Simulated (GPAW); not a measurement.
**GaSb: optical spectrum from first principles**

Aim: the dielectric function of GaSb, and the optical constants that follow from it. The cell comes from an older database entry, whose edges can differ from later determinations, mostly by under a per cent.

Method: DFT, PBE, plane-wave PAW (GPAW data sets), scalar-relativistic, RPA, optical limit, in GPAW 26.7.0.

The database entry behind the starting cell differs from later determinations by our own check (about 0.4 % long), so it need not match the best structure at ambient conditions.

### Step 1. Starting point

Symmetry: F-43m, No. 216, cubic system. Conventional cell: a = 6.118 Å, b = 6.118 Å, c = 6.118 Å, α = 90.00°, β = 90.00°, γ = 90.00°. Sb has 4 Ga at 2.65 Å nearest. Nearest to Ga lie 4 Sb at 2.65 Å. Farther neighbours are not listed.

Coordinates:

```cif
data_structure
_symmetry_space_group_name_H-M 'P 1'
_symmetry_Int_Tables_number 1
_cell_length_a 4.3261
_cell_length_b 4.3261
_cell_length_c 4.3261
_cell_angle_alpha 60.000
_cell_angle_beta 60.000
_cell_angle_gamma 60.000
_cell_volume 57.25
loop_
_atom_site_label
_atom_site_type_symbol
_atom_site_fract_x
_atom_site_fract_y
_atom_site_fract_z
_atom_site_occupancy
Sb1 Sb 0.75000 0.75000 0.75000 1
Ga2 Ga 0.00000 0.00000 0.00000 1
```

### Step 2. Ground state

The self-consistent density comes first; it also tells whether there is a gap, which decides the occupations and the need for a Drude term.

This step: DFT, PBE, plane-wave PAW (GPAW data sets), scalar-relativistic, ground state (GPAW 26.7.0).

The input, gs.py:

```python
from ase import Atoms
from ase.dft.bandgap import bandgap
from gpaw import GPAW, PW, FermiDirac

atoms = Atoms(['Sb', 'Ga'],
              cell=[[0.000000000000, 3.059000000000, 3.059000000000],
                    [3.059000000000, 0.000000000000, 3.059000000000],
                    [3.059000000000, 3.059000000000, 0.000000000000]],
              scaled_positions=[[0.750000000000, 0.750000000000, 0.750000000000],
                                [0.000000000000, 0.000000000000, 0.000000000000]],
              pbc=[True, True, True])
atoms.calc = GPAW(mode=PW(500), xc='PBE', kpts={'size': (6, 6, 6), 'gamma': True},
                  occupations=FermiDirac(0.05), maxiter=150, txt='gs.txt')
print('energy (eV)', atoms.get_potential_energy())
print('Fermi level (eV)', atoms.calc.get_fermi_level())
print('valence electrons', atoms.calc.get_number_of_electrons())
print('gap (eV)', bandgap(atoms.calc, output=None)[0])
print('direct gap (eV)', bandgap(atoms.calc, direct=True, output=None)[0])
atoms.calc.write('gs.gpw')
```

On the command line:

```sh
$ OMP_NUM_THREADS=1 python gs.py
```

Numbers of over 12 decimals in the logs are rounded to 6 here.

Output:

```text
__  _  _
 | _ |_)|_||  |
 |__||  | ||/\| - 26.7.0

Versions:
  Python: 3.12.14
  ASE:    3.29.0
  Numpy:  2.5.5
  Scipy:  1.18.1
  Libxc:  7.0.0

Input parameters:
  mode=PW(ecut=500.0),
  kpts=MonkhorstPack(size=(6, 6, 6), gamma=True),
  maxiter=150,
  occupations=Occupations(name='fermi-dirac', width=0.05, fixmagmom=False),
  xc=XC(name='PBE')

Diagonalizing LCAO Hamiltonian
Converting LCAO to pw mode

                     Sb

       Ga

Atoms  # Å, Bohr magnetons
|   | symbol |        x |        y |        z |    initial magnetic moments |
| 0 |     Sb | 4.588500 | 4.588500 | 4.588500 | ( 0.0000,  0.0000,  0.0000) |
| 1 |     Ga | 0.000000 | 0.000000 | 0.000000 | ( 0.0000,  0.0000,  0.0000) |

Unit cell  # Å
| periodic |        x |        y |        z |  lengths |    angles |
|      yes | 0.000000 | 3.059000 | 3.059000 | 4.326079 | 60.000000 |
|      yes | 3.059000 | 0.000000 | 3.059000 | 4.326079 | 60.000000 |
|      yes | 3.059000 | 3.059000 | 0.000000 | 4.326079 | 60.000000 |

Number of symmetries: 24
Symmetry operations  # r_c * U_cc + t_c -> r_c
|    | kind |            matrix            |
|  0 |  E   |  1, 0, 0,  0, 1, 0,  0, 0, 1 |
|  1 |  σ   |  1, 0, 0,  0, 0, 1,  0, 1, 0 |
|  2 |  σ   |  1, 0,-1,  0, 1,-1,  0, 0,-1 |
|  3 |  C3  |  1, 0,-1,  0, 0,-1,  0, 1,-1 |
|  4 |  C3  |  1,-1, 0,  0,-1, 1,  0,-1, 0 |
|  5 |  σ   |  1,-1, 0,  0,-1, 0,  0,-1, 1 |
|  6 |  σ   |  0, 1, 0,  1, 0, 0,  0, 0, 1 |
|  7 |  C3  |  0, 1, 0,  0, 0, 1,  1, 0, 0 |
|  8 |  C2  |  0, 1,-1,  1, 0,-1,  0, 0,-1 |
|  9 |  S4  |  0, 1,-1,  0, 0,-1,  1, 0,-1 |
| 10 |  C3  |  0, 0, 1,  1, 0, 0,  0, 1, 0 |
| 11 |  σ   |  0, 0, 1,  0, 1, 0,  1, 0, 0 |
| 12 |  S4  |  0, 0,-1,  1, 0,-1,  0, 1,-1 |
| 13 |  C3  |  0, 0,-1,  0, 1,-1,  1, 0,-1 |
| 14 |  S4  |  0,-1, 1,  1,-1, 0,  0,-1, 0 |
| 15 |  C2  |  0,-1, 1,  0,-1, 0,  1,-1, 0 |
| 16 |  C3  |  0,-1, 0,  1,-1, 0,  0,-1, 1 |
| 17 |  S4  |  0,-1, 0,  0,-1, 1,  1,-1, 0 |
| 18 |  S4  | -1, 1, 0, -1, 0, 1, -1, 0, 0 |
| 19 |  C3  | -1, 1, 0, -1, 0, 0, -1, 0, 1 |
| 20 |  C3  | -1, 0, 1, -1, 1, 0, -1, 0, 0 |
| 21 |  S4  | -1, 0, 1, -1, 0, 0, -1, 1, 0 |
| 22 |  σ   | -1, 0, 0, -1, 1, 0, -1, 0, 1 |
| 23 |  C2  | -1, 0, 0, -1, 0, 1, -1, 1, 0 |

BZ-sampling:
  Number of BZ points: 216
  Number of IBZ points: 16

  Monkhorst-Pack size: [6, 6, 6]
  Monkhorst-Pack shift: [0.083333, 0.083333, 0.083333]

K-points  # in reciprocal-cell coordinates
|     |                                coordinates |     weight |
|   0 | (  0.00000000,   0.00000000,   0.00000000) | 0.00462963 |
|   1 | (  0.16666667,   0.16666667,   0.00000000) | 0.02777778 |
|   2 | (  0.16666667,   0.16666667,   0.16666667) | 0.03703704 |
|   3 | (  0.33333333,   0.16666667,   0.16666667) | 0.05555556 |
|   4 | (  0.33333333,   0.33333333,  -0.33333333) | 0.05555556 |
|   5 | (  0.33333333,   0.33333333,   0.00000000) | 0.02777778 |
|   6 | (  0.33333333,   0.33333333,   0.16666667) | 0.11111111 |
|   7 | (  0.33333333,   0.33333333,   0.33333333) | 0.03703704 |
|   8 | (  0.50000000,   0.33333333,  -0.33333333) | 0.11111111 |
|   9 | (  0.50000000,   0.33333333,  -0.16666667) | 0.05555556 |
| ... |                                            |            |
|  15 | (  0.50000000,   0.50000000,   0.50000000) | 0.01851852 |

Plane wave coefficients: 1464
Cutoff: 500.0 eV

Spin-components: 1 (collinear spins)
Bands:           13
Projectors:      11
Spin-degeneracy: 2
Datatype:        complex128

Parallelization:
  kpt:    1
  domain: 1
  band:   1

Density:
  Valence electrons: 18.0
  Components: 1
  Grid points: [24 24 24]
  Charge: 0.0  # |e|

Potential:
  Grid points: [24 24 24]

species:
  Sb:
    name:    Antimony
    id:
    Z:       51.0
    valence: 15
    core:    36
    charge:  0.0  # [|e|]
    compensation charges:
      type: gauss
      rc: 0.36  # [Å]
      lmax: 2
    cutoffs:
      filter: 2.23  # [Å]
      core: 2.23  # [Å]
    projectors
    | kind |    occ | energy [eV] | rcut [Å] |
    |   5s |  2.000 |     -12.815 |    1.154 |
    |   5p |  3.000 |      -4.830 |    1.233 |
    |   4d | 10.000 |     -33.514 |    1.196 |
    |    s |        |      14.396 |    1.154 |
    |    p |        |      22.381 |    1.233 |
    |    d |        |      -6.303 |    1.196 |

    Using partial waves for Sb as LCAO basis

  Ga:
    name:    Gallium
    id:
    Z:       31.0
    valence: 3
    core:    28
    charge:  0.0  # [|e|]
    compensation charges:
      type: gauss
      rc: 0.37  # [Å]
      lmax: 2
    cutoffs:
      filter: 2.06  # [Å]
      core: 4.17  # [Å]
    projectors
    | kind |    occ | energy [eV] | rcut [Å] |
    |   4s |  2.000 |      -8.945 |    1.164 |
    |   4p |  1.000 |      -2.580 |    1.164 |
    |    s |        |      18.266 |    1.164 |
    |    p |        |      24.631 |    1.164 |
    |    d |        |       0.000 |    1.164 |

    Using partial waves for Ga as LCAO basis

Reference energy: -229166.229777  # eV

eigensolver:
  PPCG
  Converge bands: occupied
  niter=2

density mixing:
  MSR1-Mixer
  Pratt-step length: 0.05
  Maximum mixing coefficient: 0.75
  Old densities: 10
  SVD Regularization: 0.005
  Good broyden scale: 1.0
  Trust region scale: 1.0
  Backstep threshold: 4.0
  History deletion threshold: 6.0
  Fourier metric: weight=20.0, sigma=0.015

occupation numbers:
  Fermi-Dirac:
    width: 0.0500  # eV

poisson solver:
  ecut: 4000.0  # eV

xc functional:
  name: PBE with 2 nearest neighbor stencil

convergence criteria:
- Maximum [total energy] change in last 3 cyles: 0.0005 eV / valence electron
- Maximum integral of absolute [dens]ity change: 0.0001 electrons / valence electron
- Maximum integral of absolute [eigenst]ate change: 4e-08 eV^2 / valence electron
maximum number of iterations: 150

SCF iterations
|iter     |      energy | eigst |  dens |
|iter:   1||   -7.622156 | +0.37 |       |
|iter:   2||   -7.626367 | -2.05 | -1.28 |
|iter:   3||   -7.607427 | -2.44 | -1.31 |
|iter:   4||   -7.610111 | -3.06 | -1.85 |
|iter:   5||   -7.610712c| -3.95 | -2.55 |
|iter:   6||   -7.610791c| -4.87 | -3.05 |
|iter:   7||   -7.610792c| -6.09 | -4.07c|
|iter:   8||   -7.610793c| -6.88 | -4.49c|
|iter:   9||   -7.610793c| -8.13c| -5.13c|

Converged in 9 steps
SCF loop duration: 6.720 s (0.747 s/step)
Energy contributions relative to reference atoms: (reference = -229166.229777)

Energy contributions:
  Kinetic:          12.598338
  Coulomb:         -11.034831
  Zero:              0.197776
  External:          0.000000
  Xc:               -9.371604
  Entropy:          -0.000944
  Spinorbit:         0.000000
  ----------------------------
  Free energy:      -7.611264
  Extrapolated:     -7.610793

dipole moment: (-11.037508, -11.037508, -11.037508)  # |e|*Ang

Fermi level: 4.970
Eigenvalues  # (at kpt = [0.000, 0.000, 0.000])
| band index |      eig [eV] | occ [0-2] |
|          0 |       -23.854 |     2.000 |
|          1 |       -23.854 |     2.000 |
|          2 |       -23.854 |     2.000 |
|          3 |       -23.837 |     2.000 |
|          4 |       -23.837 |     2.000 |
|          5 |        -6.556 |     2.000 |
|          6 |         4.886 |     1.684 |
|          7 |         4.886 |     1.684 |
|          8 |         4.886 |     1.684 |
|          9 |         4.976 |     0.943 |
|         10 |         7.701 |     0.000 |
|         11 |         7.701 |     0.000 |
|         12 |         7.701 |     0.000 |

Gap: 0.089 eV
Transition (v -> c):
  (s=0, k=0, n=8, [0.00, 0.00, 0.00]) -> (s=0, k=0, n=9, [0.00, 0.00, 0.00])
No difference between direct/indirect transitions

--- standard output ---
energy (eV) -7.610793
Fermi level (eV) 4.970125
valence electrons 18.0
gap (eV) 0.089451
direct gap (eV) 0.089451
```

It took 8.4 s on 1 thread of Arm Neoverse V1, shared host; peak memory 0.14 GiB.

This step gave:

```
energy       : -7.611 eV
Fermi energy : 4.970 eV
electrons    : 18
```

The gap, 0.09 eV, is so small that the occupations stay smeared, and the carriers that the smearing makes get a Drude term.

### Step 3. Bands for the response

The response needs many more empty bands than the density does.

This step: DFT, PBE, plane-wave PAW (GPAW data sets), scalar-relativistic, bands at fixed density (GPAW 26.7.0).

The input, nscf.py:

```python
from ase.dft.bandgap import bandgap
from gpaw import GPAW, FermiDirac

calc = GPAW('gs.gpw').fixed_density(kpts={'size': (10, 10, 10), 'gamma': True}, nbands=44, convergence={'bands': 38},
                                    occupations=FermiDirac(0.05), txt='nscf.txt')
print('gap (eV)', bandgap(calc, output=None)[0])
print('direct gap (eV)', bandgap(calc, direct=True, output=None)[0])
print('top band over the Fermi level (eV)', min(calc.get_eigenvalues(kpt=k)[37] for k in range(len(calc.get_ibz_k_points()))) - calc.get_fermi_level())
calc.write('full.gpw', mode='all')
```

On the command line:

```sh
$ OMP_NUM_THREADS=1 python nscf.py
```

Output:

```text
Diagonalizing LCAO Hamiltonian
Converting LCAO to pw mode
convergence criteria:
- Maximum integral of absolute [eigenst]ate change: 4e-08 eV^2 / valence electron
maximum number of iterations: 150

SCF iterations
|iter     |      energy | eigst |  dens |
|iter:   1||             | +3.70 |       |
|iter:   2||             | +2.30 |       |
|iter:   3||             | +1.42 |       |
|iter:   4||             | +0.63 |       |
|iter:   5||             | -0.07 |       |
|iter:   6||             | -0.77 |       |
|iter:   7||             | -1.49 |       |
|iter:   8||             | -2.23 |       |
|iter:   9||             | -3.02 |       |
|iter:  10||             | -3.79 |       |
|iter:  11||             | -4.55 |       |
|iter:  12||             | -5.27 |       |
|iter:  13||             | -5.99 |       |
|iter:  14||             | -6.63 |       |
|iter:  15||             | -7.18 |       |
|iter:  16||             | -7.62c|       |
SCF steps: 16
  __  _  _
 | _ |_)|_||  |
 |__||  | ||/\| - 26.7.0

Versions:
  Python: 3.12.14
  ASE:    3.29.0
  Numpy:  2.5.5
  Scipy:  1.18.1
  Libxc:  7.0.0

Input parameters:
  mode=PW(ecut=500.0),
  convergence={'bands': 38},
  gpts=array([24, 24, 24]),
  kpts=MonkhorstPack(size=(10, 10, 10), gamma=True),
  maxiter=150,
  nbands=44,
  occupations=Occupations(name='fermi-dirac', width=0.05, fixmagmom=False),
  parallel={},
  xc=XC(name='PBE')

--- standard output ---
gap (eV) 0.089451
direct gap (eV) 0.089451
top band over the Fermi level (eV) 28.272599
```

The job ended after 95 s (1 thread; peak memory 0.21 GiB).

### Step 4. Dielectric function, RPA

Transitions between filled and empty bands, summed over the zone, give the optical response, so mesh, band count and broadening shape it.

The induced potential is part of this response.

This step: DFT, PBE, plane-wave PAW (GPAW data sets), scalar-relativistic, RPA, optical limit (GPAW 26.7.0).

The input, df.py:

```python
from gpaw.response.df import DielectricFunction

df = DielectricFunction('full.gpw', frequencies={'type': 'nonlinear', 'domega0': 0.03, 'omega2': 8},
                        ecut=60,
                        eta=0.1,
                        nbands=38,
                        rate=0.1,
                        txt='df.txt')
for direction in ['x']:
    df.get_dielectric_function(xc='RPA', direction=direction, filename=f'df_{direction}.csv')
```

On the command line:

```sh
$ OMP_NUM_THREADS=1 python df.py
```

Output:

```text
Using integrator: PointIntegrator
NonLinearFrequencyDescriptor(from 0.000 to 60.499 eV, 489 points)
Nonperiodic BCs:  [False False False]
Using integrator: PointIntegrator
NonLinearFrequencyDescriptor(from 0.000 to 60.499 eV, 489 points)
Nonperiodic BCs:  [False False False]
Using integrator: PointIntegrator

Calculating chi0 body with:
    Ground state adapter containing:
    Number of spins: 1
    Number of kpoints: 1000
    Number of irreducible kpoints: 47
    Number of completely occupied states: 6
    Number of partially occupied states: 10

    Linear response parametrization:
    q_c: [0.0, 0.0, 0.0]
    Number of frequency points: 489
    Planewave cutoff: 60.0
    Number of bands: 38
    Number of planewaves: 59
    Broadening (eta): 0.1

Integrating chi0 body.

Symmetries of q_c:
    Direct symmetries (Uq -> q): 24
    Indirect symmetries (TUq -> q): 24
In total 48 allowed symmetries.

47 groups of equivalent kpoints. 95.3% reduction.

Integral kind: spectral function

Calculating chi0 optical extensions with:
    Ground state adapter containing:
    Number of spins: 1
    Number of kpoints: 1000
    Number of irreducible kpoints: 47
    Number of completely occupied states: 6
    Number of partially occupied states: 10

    Linear response parametrization:
    Number of frequency points: 489
    Planewave cutoff: 60.0
    Number of bands: 38
    Number of planewaves: 59
    Broadening (eta): 0.1
Integrating chi0 head and wings.

Symmetries of q_c:
    Direct symmetries (Uq -> q): 24
    Indirect symmetries (TUq -> q): 24
In total 48 allowed symmetries.

47 groups of equivalent kpoints. 95.3% reduction.

Integral kind: spectral function wings

Calculating drude chi0 with:
    Number of frequency points:489
    Plasma frequency decay rate: 0.1 eV

    Ground state adapter containing:
    Number of spins: 1
    Number of kpoints: 1000
    Number of irreducible kpoints: 47
    Number of completely occupied states: 6
    Number of partially occupied states: 10

Symmetries of q_c:
    Direct symmetries (Uq -> q): 24
    Indirect symmetries (TUq -> q): 24
In total 48 allowed symmetries.

47 groups of equivalent kpoints. 95.3% reduction.

Integral kind: intraband
Plasma frequency:
[[0.19+0.j 0.  +0.j 0.  +0.j]
 [0.  +0.j 0.19+0.j 0.  +0.j]
 [0.  +0.j 0.  +0.j 0.19+0.j]]
```

The job ended after 14 s (1 thread; peak memory 0.3 GiB).

Numbers from this step:

| Quantity | Value |
| --- | --- |
| centre of weight of the strongest loss peak in the window | 15.01 eV |

[end of part 1 of 2]

[Machine, clock and banner lines and Python warnings are left out of the logs.]

[Logs are printed without paths, hosts, clocks, repeated set-up lines and the standing remarks that a program may print on its own settings, such as how far it seeks lower states.]

[Hosts, paths, dates, database ids (printed as entryN), source tags and the programs' standing remarks are cut or masked in the printed files.]
